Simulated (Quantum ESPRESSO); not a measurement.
**Magnetic state of KMnAs from several starts**

A self-consistent run ends on one state, which hangs on the start. Several orders of KMnAs are started in Quantum ESPRESSO and their energies compared.

Method: PBE; plane waves with GBRV 1.5 PBE potentials, no spin-orbit coupling, in Quantum ESPRESSO 7.5.

### Step 1. Starting point

Symmetry: P4/nmm, No. 129, tetragonal system. Conventional cell: a = 4.372 Å, b = 4.372 Å, c = 7.975 Å, α = 90.00°, β = 90.00°, γ = 90.00°. Nearest to K lie 6 As at 3.40 to 4.13 Å and 4 Mn at 3.53 Å and 4 K at 3.94 Å. Mn has 4 As at 2.58 Å and 4 Mn at 3.09 Å and 4 K at 3.53 Å nearest. Nearest to As lie 4 Mn at 2.58 Å and 6 K at 3.40 to 4.13 Å and 4 As at 4.12 Å. Farther neighbours are not listed.

The cell comes from Materials Project 2023-11-01, a database of computed structures, and need not be the stable phase.

### Step 2. Run 1, typed as ferro ++

The signs are those of the starting moments on the seeded atoms, the atoms that are given a moment.

pw.in reads:

```
&CONTROL
  calculation = 'scf'
  prefix = 'pwscf'
  outdir = './tmp'
  pseudo_dir = './pseudo'
  disk_io = 'nowf'
/
&SYSTEM
  ibrav = 0
  celldm(1) = 8
  nat = 6
  ntyp = 3
  ecutwfc = 40
  ecutrho = 280
  nbnd = 43
  occupations = 'smearing'
  smearing = 'fd'
  degauss = 0.00367493
  nspin = 2
  starting_magnetization(1) = 0
  starting_magnetization(2) = 0.2333
  starting_magnetization(3) = 0
/
&ELECTRONS
  conv_thr = 1.2d-08
  electron_maxstep = 150
  mixing_beta = 0.3
/
ATOMIC_SPECIES
K      39.0983 k_pbe_v1.4.uspp.F.UPF
Mn     54.9380 mn_pbe_v1.5.uspp.F.UPF
As     74.9216 as_pbe_v1.uspp.F.UPF
CELL_PARAMETERS alat
   1.0327039104112    0.0000000000000    0.0000000000000
   0.0000000000000    1.0327039104112    0.0000000000000
   0.0000000000000    0.0000000000000    1.8837335668688
ATOMIC_POSITIONS crystal
K       0.5000000000    0.0000000000    0.6528580000
K       0.0000000000    0.5000000000    0.3471420000
Mn      0.5000000000    0.5000000000    0.0000000000
Mn      0.0000000000    0.0000000000    0.0000000000
As      0.5000000000    0.0000000000    0.1707350000
As      0.0000000000    0.5000000000    0.8292650000
K_POINTS automatic
8 8 4 0 0 0
```

The run is started by

```console
$ OMP_NUM_THREADS=1 mpirun -n 4 pw.x -nk 4 -in pw.in > pw.out
```

The log of the run:

```text
Program PWSCF v.7.5 starts

     Message from routine setup:
     using ibrav=0 with symmetry is DISCOURAGED, use correct ibrav instead

     K-points division:     npool     =       4
     Subspace diagonalization in iterative solution of the eigenvalue problem:

     G-vector sticks info
     --------------------
     sticks:   dense  smooth     PW     G-vecs:    dense   smooth      PW
     Sum        1517     869    261                81277    35145    5693

     Using Slab Decomposition

     bravais-lattice index     =            0
     lattice parameter (alat)  =       8.0000  a.u.
     unit-cell volume          =    1028.5871 (a.u.)^3
     number of atoms/cell      =            6
     number of atomic types    =            3
     number of electrons       =        58.00
     number of Kohn-Sham states=           43
     kinetic-energy cutoff     =      40.0000  Ry
     charge density cutoff     =     280.0000  Ry
     scf convergence threshold =      1.2E-08
     mixing beta               =       0.3000
     number of iterations used =            8  plain     mixing
     Exchange-correlation= SLA  PW   PBE  PBE
                           (   1   4   3   4   0   0   0)

     celldm(1)=   8.000000  celldm(2)=   0.000000  celldm(3)=   0.000000
     celldm(4)=   0.000000  celldm(5)=   0.000000  celldm(6)=   0.000000

     crystal axes: (cart. coord. in units of alat)
               a(1) = (   1.032704   0.000000   0.000000 )
               a(2) = (   0.000000   1.032704   0.000000 )
               a(3) = (   0.000000   0.000000   1.883734 )

     reciprocal axes: (cart. coord. in units 2 pi/alat)
               b(1) = (  0.968332  0.000000  0.000000 )
               b(2) = (  0.000000  0.968332  0.000000 )
               b(3) = (  0.000000  0.000000  0.530861 )

     PseudoPot. # 1 for K  read from file:
     k_pbe_v1.4.uspp.F.UPF
     Pseudo is Ultrasoft + core correction, Zval =  9.0
     Generated by new atomic code, or converted to UPF format
     Using radial grid of  841 points,  6 beta functions with:
                l(1) =   0
                l(2) =   0
                l(3) =   1
                l(4) =   1
                l(5) =   2
                l(6) =   2
     Q(r) pseudized with  6 coefficients,  rinner =    1.500   1.500   1.500
                                                       1.500   1.500

     PseudoPot. # 2 for Mn read from file:
     mn_pbe_v1.5.uspp.F.UPF
     Pseudo is Ultrasoft + core correction, Zval = 15.0
     Generated by new atomic code, or converted to UPF format
     Using radial grid of  859 points,  6 beta functions with:
                l(1) =   0
                l(2) =   0
                l(3) =   1
                l(4) =   1
                l(5) =   2
                l(6) =   2
     Q(r) pseudized with  8 coefficients,  rinner =    0.950   0.950   0.950
                                                       0.950   0.950

     PseudoPot. # 3 for As read from file:
     as_pbe_v1.uspp.F.UPF
     Pseudo is Ultrasoft + core correction, Zval =  5.0
     Generated by new atomic code, or converted to UPF format
     Using radial grid of  875 points,  6 beta functions with:
                l(1) =   0
                l(2) =   0
                l(3) =   1
                l(4) =   1
                l(5) =   2
                l(6) =   2
     Q(r) pseudized with  8 coefficients,  rinner =    1.300   1.300   1.300
                                                       1.300   1.300

     atomic species   valence    mass     pseudopotential
     K                 9.00    39.09830     K ( 1.00)
     Mn               15.00    54.93800     Mn( 1.00)
     As                5.00    74.92160     As( 1.00)

     Starting magnetic structure
     atomic species   magnetization
     K               0.000
     Mn              0.233
     As              0.000

     16 Sym. Ops., with inversion, found ( 8 have fractional translation)

   Cartesian axes

     site n.     atom                  positions (alat units)
         1        K      tau(   1) = (   0.5163520   0.0000000   1.2298105  )
         2        K      tau(   2) = (   0.0000000   0.5163520   0.6539230  )
         3        Mn     tau(   3) = (   0.5163520   0.5163520   0.0000000  )
         4        Mn     tau(   4) = (   0.0000000   0.0000000   0.0000000  )
         5        As     tau(   5) = (   0.5163520   0.0000000   0.3216193  )
         6        As     tau(   6) = (   0.0000000   0.5163520   1.5621143  )

     number of k points=    45  Fermi-Dirac smearing, width (Ry)=  0.0037
                       cart. coord. in units 2pi/alat
        k(    1) = (   0.0000000   0.0000000   0.0000000), wk =   0.0039062
        k(    2) = (   0.0000000   0.0000000   0.1327152), wk =   0.0078125
        k(    3) = (   0.0000000   0.0000000  -0.2654303), wk =   0.0039062
        k(    4) = (   0.0000000   0.1210415   0.0000000), wk =   0.0156250
        k(    5) = (   0.0000000   0.1210415   0.1327152), wk =   0.0312500
        [... 40 further k-points ...]

     Dense  grid:    81277 G-vectors     FFT dimensions: (  48,  48,  81)

     Smooth grid:    35145 G-vectors     FFT dimensions: (  36,  36,  64)

     Check: negative core charge=   -0.000018
     Generating pointlists ...
     new r_m :   0.3309 (alat units)  2.6475 (a.u.) for type    1
     new r_m :   0.2509 (alat units)  2.0075 (a.u.) for type    2
     new r_m :   0.2509 (alat units)  2.0075 (a.u.) for type    3

     Initial potential from superposition of free atoms

     starting charge      55.9925, renormalised to      58.0000
     Starting wfcs are   50 randomized atomic wfcs

     Self-consistent Calculation

     iteration #  1     ecut=    40.00 Ry     beta= 0.30
     Davidson diagonalization with overlap
     ethr =  1.00E-02,  avg # of iterations =  6.4

     total energy              =    -613.30930802 Ry
     estimated scf accuracy    <      10.32143406 Ry

     total magnetization       =     5.08 Bohr mag/cell
     absolute magnetization    =     5.25 Bohr mag/cell

     iteration #  2     ecut=    40.00 Ry     beta= 0.30
     Davidson diagonalization with overlap
     ethr =  1.00E-02,  avg # of iterations =  3.5

     total energy              =    -614.40905666 Ry
     estimated scf accuracy    <      33.11899475 Ry

     total magnetization       =     0.85 Bohr mag/cell
     absolute magnetization    =     0.88 Bohr mag/cell

     iteration #  3     ecut=    40.00 Ry     beta= 0.30
     Davidson diagonalization with overlap
     ethr =  1.00E-02,  avg # of iterations =  2.0

     total energy              =    -617.01675963 Ry
     estimated scf accuracy    <       0.39247199 Ry

     total magnetization       =     6.58 Bohr mag/cell
     absolute magnetization    =     6.84 Bohr mag/cell

     [... further iterations left out ...]

     iteration # 12     ecut=    40.00 Ry     beta= 0.30
     Davidson diagonalization with overlap
     ethr =  4.97E-09,  avg # of iterations =  6.1

     negative rho (up, down):  0.000E+00 4.815E-04

     total energy              =    -617.04952633 Ry
     estimated scf accuracy    <       0.00000264 Ry

     total magnetization       =     8.20 Bohr mag/cell
     absolute magnetization    =     8.54 Bohr mag/cell

     iteration # 13     ecut=    40.00 Ry     beta= 0.30
     Davidson diagonalization with overlap
     ethr =  4.55E-09,  avg # of iterations =  2.0

     negative rho (up, down):  0.000E+00 4.808E-04

     total energy              =    -617.04952669 Ry
     estimated scf accuracy    <       0.00000031 Ry

     total magnetization       =     8.21 Bohr mag/cell
     absolute magnetization    =     8.54 Bohr mag/cell

     iteration # 14     ecut=    40.00 Ry     beta= 0.30
     Davidson diagonalization with overlap
     ethr =  5.34E-10,  avg # of iterations =  5.6

     negative rho (up, down):  0.000E+00 4.816E-04

     total energy              =    -617.04952693 Ry
     estimated scf accuracy    <       0.00000017 Ry

     total magnetization       =     8.21 Bohr mag/cell
     absolute magnetization    =     8.54 Bohr mag/cell

     iteration # 15     ecut=    40.00 Ry     beta= 0.30
     Davidson diagonalization with overlap
     ethr =  2.95E-10,  avg # of iterations =  2.3

     negative rho (up, down):  0.000E+00 4.815E-04

     Magnetic moment per site  (integrated on atomic sphere of radius R)
     atom   1 (R=0.331)  charge=  8.0689  magn=  0.0403
     atom   2 (R=0.331)  charge=  8.0689  magn=  0.0403
     atom   3 (R=0.251)  charge= 13.2740  magn=  3.6709
     atom   4 (R=0.251)  charge= 13.2740  magn=  3.6709
     atom   5 (R=0.251)  charge=  3.0093  magn= -0.0500
     atom   6 (R=0.251)  charge=  3.0093  magn= -0.0500

     End of self-consistent calculation

     [... lines left out ...]
     the Fermi energy is     7.2805 ev

!    total energy              =    -617.04952700 Ry
     estimated scf accuracy    <          2.3E-09 Ry
     smearing contrib. (-TS)   =      -0.00229839 Ry
     internal energy E=F+TS    =    -617.04722861 Ry

     The total energy is F=E-TS. E is the sum of the following terms:
     one-electron contribution =    -469.23852169 Ry
     hartree contribution      =     249.92699098 Ry
     xc contribution           =    -134.68344022 Ry
     ewald contribution        =    -263.05225768 Ry

     total magnetization       =     8.21 Bohr mag/cell
     absolute magnetization    =     8.54 Bohr mag/cell

     convergence has been achieved in  15 iterations

=------------------------------------------------------------------------------=
   JOB DONE.
=------------------------------------------------------------------------------=
```

The job ended after 2.7 min (4 MPI ranks of Arm Neoverse V1, shared host; peak memory 0.9 GiB; 11 min of CPU time).

Spin moment in the atom's sphere by atom:

```tsv
atom	spin moment in the atom's sphere (μB)
K1	0.04
K2	0.04
Mn3	3.67
Mn4	3.67
As5	-0.05
As6	-0.05
```

This step gave:

```
smearing term TS       : 0.03127 eV
magnetization          : 8.206 μB
absolute magnetization : 8.537 μB
final state            : ferromagnetic
```

### Step 3. Start 2: antiferro +−

pw.in: that of step 2 with these lines changed.

```diff
@@ -11,6 +11,6 @@
   nat = 6
-  ntyp = 3
+  ntyp = 4
   ecutwfc = 40
   ecutrho = 280
-  nbnd = 43
+  nbnd = 39
   occupations = 'smearing'
@@ -21,3 +21,4 @@
   starting_magnetization(2) = 0.2333
-  starting_magnetization(3) = 0
+  starting_magnetization(3) = -0.2333
+  starting_magnetization(4) = 0
 /
@@ -30,3 +31,4 @@
 K      39.0983 k_pbe_v1.4.uspp.F.UPF
-Mn     54.9380 mn_pbe_v1.5.uspp.F.UPF
+Mn1    54.9380 mn_pbe_v1.5.uspp.F.UPF
+Mn2    54.9380 mn_pbe_v1.5.uspp.F.UPF
 As     74.9216 as_pbe_v1.uspp.F.UPF
@@ -39,4 +41,4 @@
 K       0.0000000000    0.5000000000    0.3471420000
-Mn      0.5000000000    0.5000000000    0.0000000000
-Mn      0.0000000000    0.0000000000    0.0000000000
+Mn1     0.5000000000    0.5000000000    0.0000000000
+Mn2     0.0000000000    0.0000000000    0.0000000000
 As      0.5000000000    0.0000000000    0.1707350000
```

The log of the run:

```text
[banner, memory and clock lines left out]
Program PWSCF v.7.5 starts

     Message from routine setup:
     using ibrav=0 with symmetry is DISCOURAGED, use correct ibrav instead

     bravais-lattice index     =            0
     lattice parameter (alat)  =       8.0000  a.u.
     unit-cell volume          =    1028.5871 (a.u.)^3
     number of atoms/cell      =            6
     number of atomic types    =            4
     number of electrons       =        58.00
     number of Kohn-Sham states=           39
     kinetic-energy cutoff     =      40.0000  Ry
     charge density cutoff     =     280.0000  Ry
     scf convergence threshold =      1.2E-08
     mixing beta               =       0.3000
     number of iterations used =            8  plain     mixing
     Exchange-correlation= SLA  PW   PBE  PBE
                           (   1   4   3   4   0   0   0)

     celldm(1)=   8.000000  celldm(2)=   0.000000  celldm(3)=   0.000000
     celldm(4)=   0.000000  celldm(5)=   0.000000  celldm(6)=   0.000000

     crystal axes: (cart. coord. in units of alat)
               a(1) = (   1.032704   0.000000   0.000000 )
               a(2) = (   0.000000   1.032704   0.000000 )
               a(3) = (   0.000000   0.000000   1.883734 )

     reciprocal axes: (cart. coord. in units 2 pi/alat)
               b(1) = (  0.968332  0.000000  0.000000 )
               b(2) = (  0.000000  0.968332  0.000000 )
               b(3) = (  0.000000  0.000000  0.530861 )

     PseudoPot. # 1 for K  read from file:
     k_pbe_v1.4.uspp.F.UPF
     Pseudo is Ultrasoft + core correction, Zval =  9.0

     PseudoPot. # 2 for Mn read from file:
     mn_pbe_v1.5.uspp.F.UPF
     Pseudo is Ultrasoft + core correction, Zval = 15.0

     PseudoPot. # 3 for Mn read from file:
     mn_pbe_v1.5.uspp.F.UPF
     Pseudo is Ultrasoft + core correction, Zval = 15.0

     PseudoPot. # 4 for As read from file:
     as_pbe_v1.uspp.F.UPF
     Pseudo is Ultrasoft + core correction, Zval =  5.0

     atomic species   valence    mass     pseudopotential
     K                 9.00    39.09830     K ( 1.00)
     Mn1              15.00    54.93800     Mn( 1.00)
     Mn2              15.00    54.93800     Mn( 1.00)
     As                5.00    74.92160     As( 1.00)

     Starting magnetic structure
     atomic species   magnetization
     K               0.000
     Mn1             0.233
     Mn2            -0.233
     As              0.000

      8 Sym. Ops. (no inversion) found

   Cartesian axes

     site n.     atom                  positions (alat units)
         1        K      tau(   1) = (   0.5163520   0.0000000   1.2298105  )
         2        K      tau(   2) = (   0.0000000   0.5163520   0.6539230  )
         3        Mn1    tau(   3) = (   0.5163520   0.5163520   0.0000000  )
         4        Mn2    tau(   4) = (   0.0000000   0.0000000   0.0000000  )
         5        As     tau(   5) = (   0.5163520   0.0000000   0.3216193  )
         6        As     tau(   6) = (   0.0000000   0.5163520   1.5621143  )

     number of k points=    45  Fermi-Dirac smearing, width (Ry)=  0.0037
                       cart. coord. in units 2pi/alat
        k(    1) = (   0.0000000   0.0000000   0.0000000), wk =   0.0039062
        k(    2) = (   0.0000000   0.0000000   0.1327152), wk =   0.0078125
        k(    3) = (   0.0000000   0.0000000  -0.2654303), wk =   0.0039062
        k(    4) = (   0.0000000   0.1210415   0.0000000), wk =   0.0156250
        k(    5) = (   0.0000000   0.1210415   0.1327152), wk =   0.0312500
        [... 40 further k-points ...]

     Dense  grid:    81277 G-vectors     FFT dimensions: (  45,  45,  81)

     Smooth grid:    35145 G-vectors     FFT dimensions: (  36,  36,  64)

     Check: negative core charge=   -0.000018
     Generating pointlists ...
     new r_m :   0.3309 (alat units)  2.6475 (a.u.) for type    1
     new r_m :   0.2509 (alat units)  2.0075 (a.u.) for type    2
     new r_m :   0.2509 (alat units)  2.0075 (a.u.) for type    3
     new r_m :   0.2509 (alat units)  2.0075 (a.u.) for type    4

     Initial potential from superposition of free atoms

     starting charge      55.9925, renormalised to      58.0000
     Starting wfcs are   50 randomized atomic wfcs

     Self-consistent Calculation

     iteration #  1     ecut=    40.00 Ry     beta= 0.30
     Davidson diagonalization with overlap
     ethr =  1.00E-02,  avg # of iterations =  6.1

     total energy              =    -613.98852479 Ry
     estimated scf accuracy    <       8.89028861 Ry

     total magnetization       =    -0.00 Bohr mag/cell
     absolute magnetization    =     5.57 Bohr mag/cell

     iteration #  2     ecut=    40.00 Ry     beta= 0.30
     Davidson diagonalization with overlap
     ethr =  1.00E-02,  avg # of iterations =  4.6

     total energy              =    -614.43320988 Ry
     estimated scf accuracy    <      29.25350794 Ry

     total magnetization       =     0.02 Bohr mag/cell
     absolute magnetization    =     1.02 Bohr mag/cell

     [... further iterations left out ...]

     iteration # 16     ecut=    40.00 Ry     beta= 0.30
     Davidson diagonalization with overlap
     ethr =  1.42E-10,  avg # of iterations =  2.3

     negative rho (up, down):  3.042E-04 0.000E+00

     total energy              =    -617.11261427 Ry
     estimated scf accuracy    <       0.00000001 Ry

     total magnetization       =     0.00 Bohr mag/cell
     absolute magnetization    =     8.36 Bohr mag/cell

     iteration # 17     ecut=    40.00 Ry     beta= 0.30
     Davidson diagonalization with overlap
     ethr =  2.34E-11,  avg # of iterations =  4.7

     negative rho (up, down):  3.042E-04 0.000E+00

     Magnetic moment per site  (integrated on atomic sphere of radius R)
     atom   1 (R=0.331)  charge=  8.0623  magn= -0.0000
     atom   2 (R=0.331)  charge=  8.0623  magn= -0.0000
     atom   3 (R=0.251)  charge= 13.2670  magn=  3.7103
     atom   4 (R=0.251)  charge= 13.2664  magn= -3.7101
     atom   5 (R=0.251)  charge=  3.0240  magn=  0.0000
     atom   6 (R=0.251)  charge=  3.0240  magn=  0.0000

     End of self-consistent calculation

     [... lines left out ...]
     the Fermi energy is     7.3435 ev

!    total energy              =    -617.11261428 Ry
     estimated scf accuracy    <          2.7E-09 Ry
     smearing contrib. (-TS)   =      -0.00000363 Ry
     internal energy E=F+TS    =    -617.11261065 Ry

     The total energy is F=E-TS. E is the sum of the following terms:
     one-electron contribution =    -469.18017927 Ry
     hartree contribution      =     249.81806782 Ry
     xc contribution           =    -134.69824153 Ry
     ewald contribution        =    -263.05225768 Ry

     total magnetization       =     0.00 Bohr mag/cell
     absolute magnetization    =     8.36 Bohr mag/cell

     convergence has been achieved in  17 iterations
```

Elapsed: 2.8 min, on 4 MPI ranks; peak memory 0.88 GiB; 11 min of CPU time.

Spin moment in the atom's sphere by atom:

```tsv
atom	spin moment in the atom's sphere (μB)
K1	0.00
K2	0.00
Mn3	3.71
Mn4	-3.71
As5	0.00
As6	0.00
```

Numbers from this step:

| Item | Value |
| --- | --- |
| smearing term TS | 4.93e-5 eV |
| magnetization | 0 μB |
| absolute magnetization | 8.358 μB |
| final state | antiferromagnetic |

(Part 1 of 2 ends here.)

[Logs and program files are shortened in this print: banners, set-up blocks, solver, clock and traceback lines can be left out without a mark of their own.]

[Logs are printed without paths, hosts, clocks, repeated set-up lines and the standing remarks that a program may print on its own settings, such as how far it seeks lower states.]

[Hosts, paths, dates, database ids (printed as entryN), source tags and the programs' standing remarks are cut or masked in the printed files.]

[Where a cell is said to come from a database of computed structures, the database is the Materials Project.]
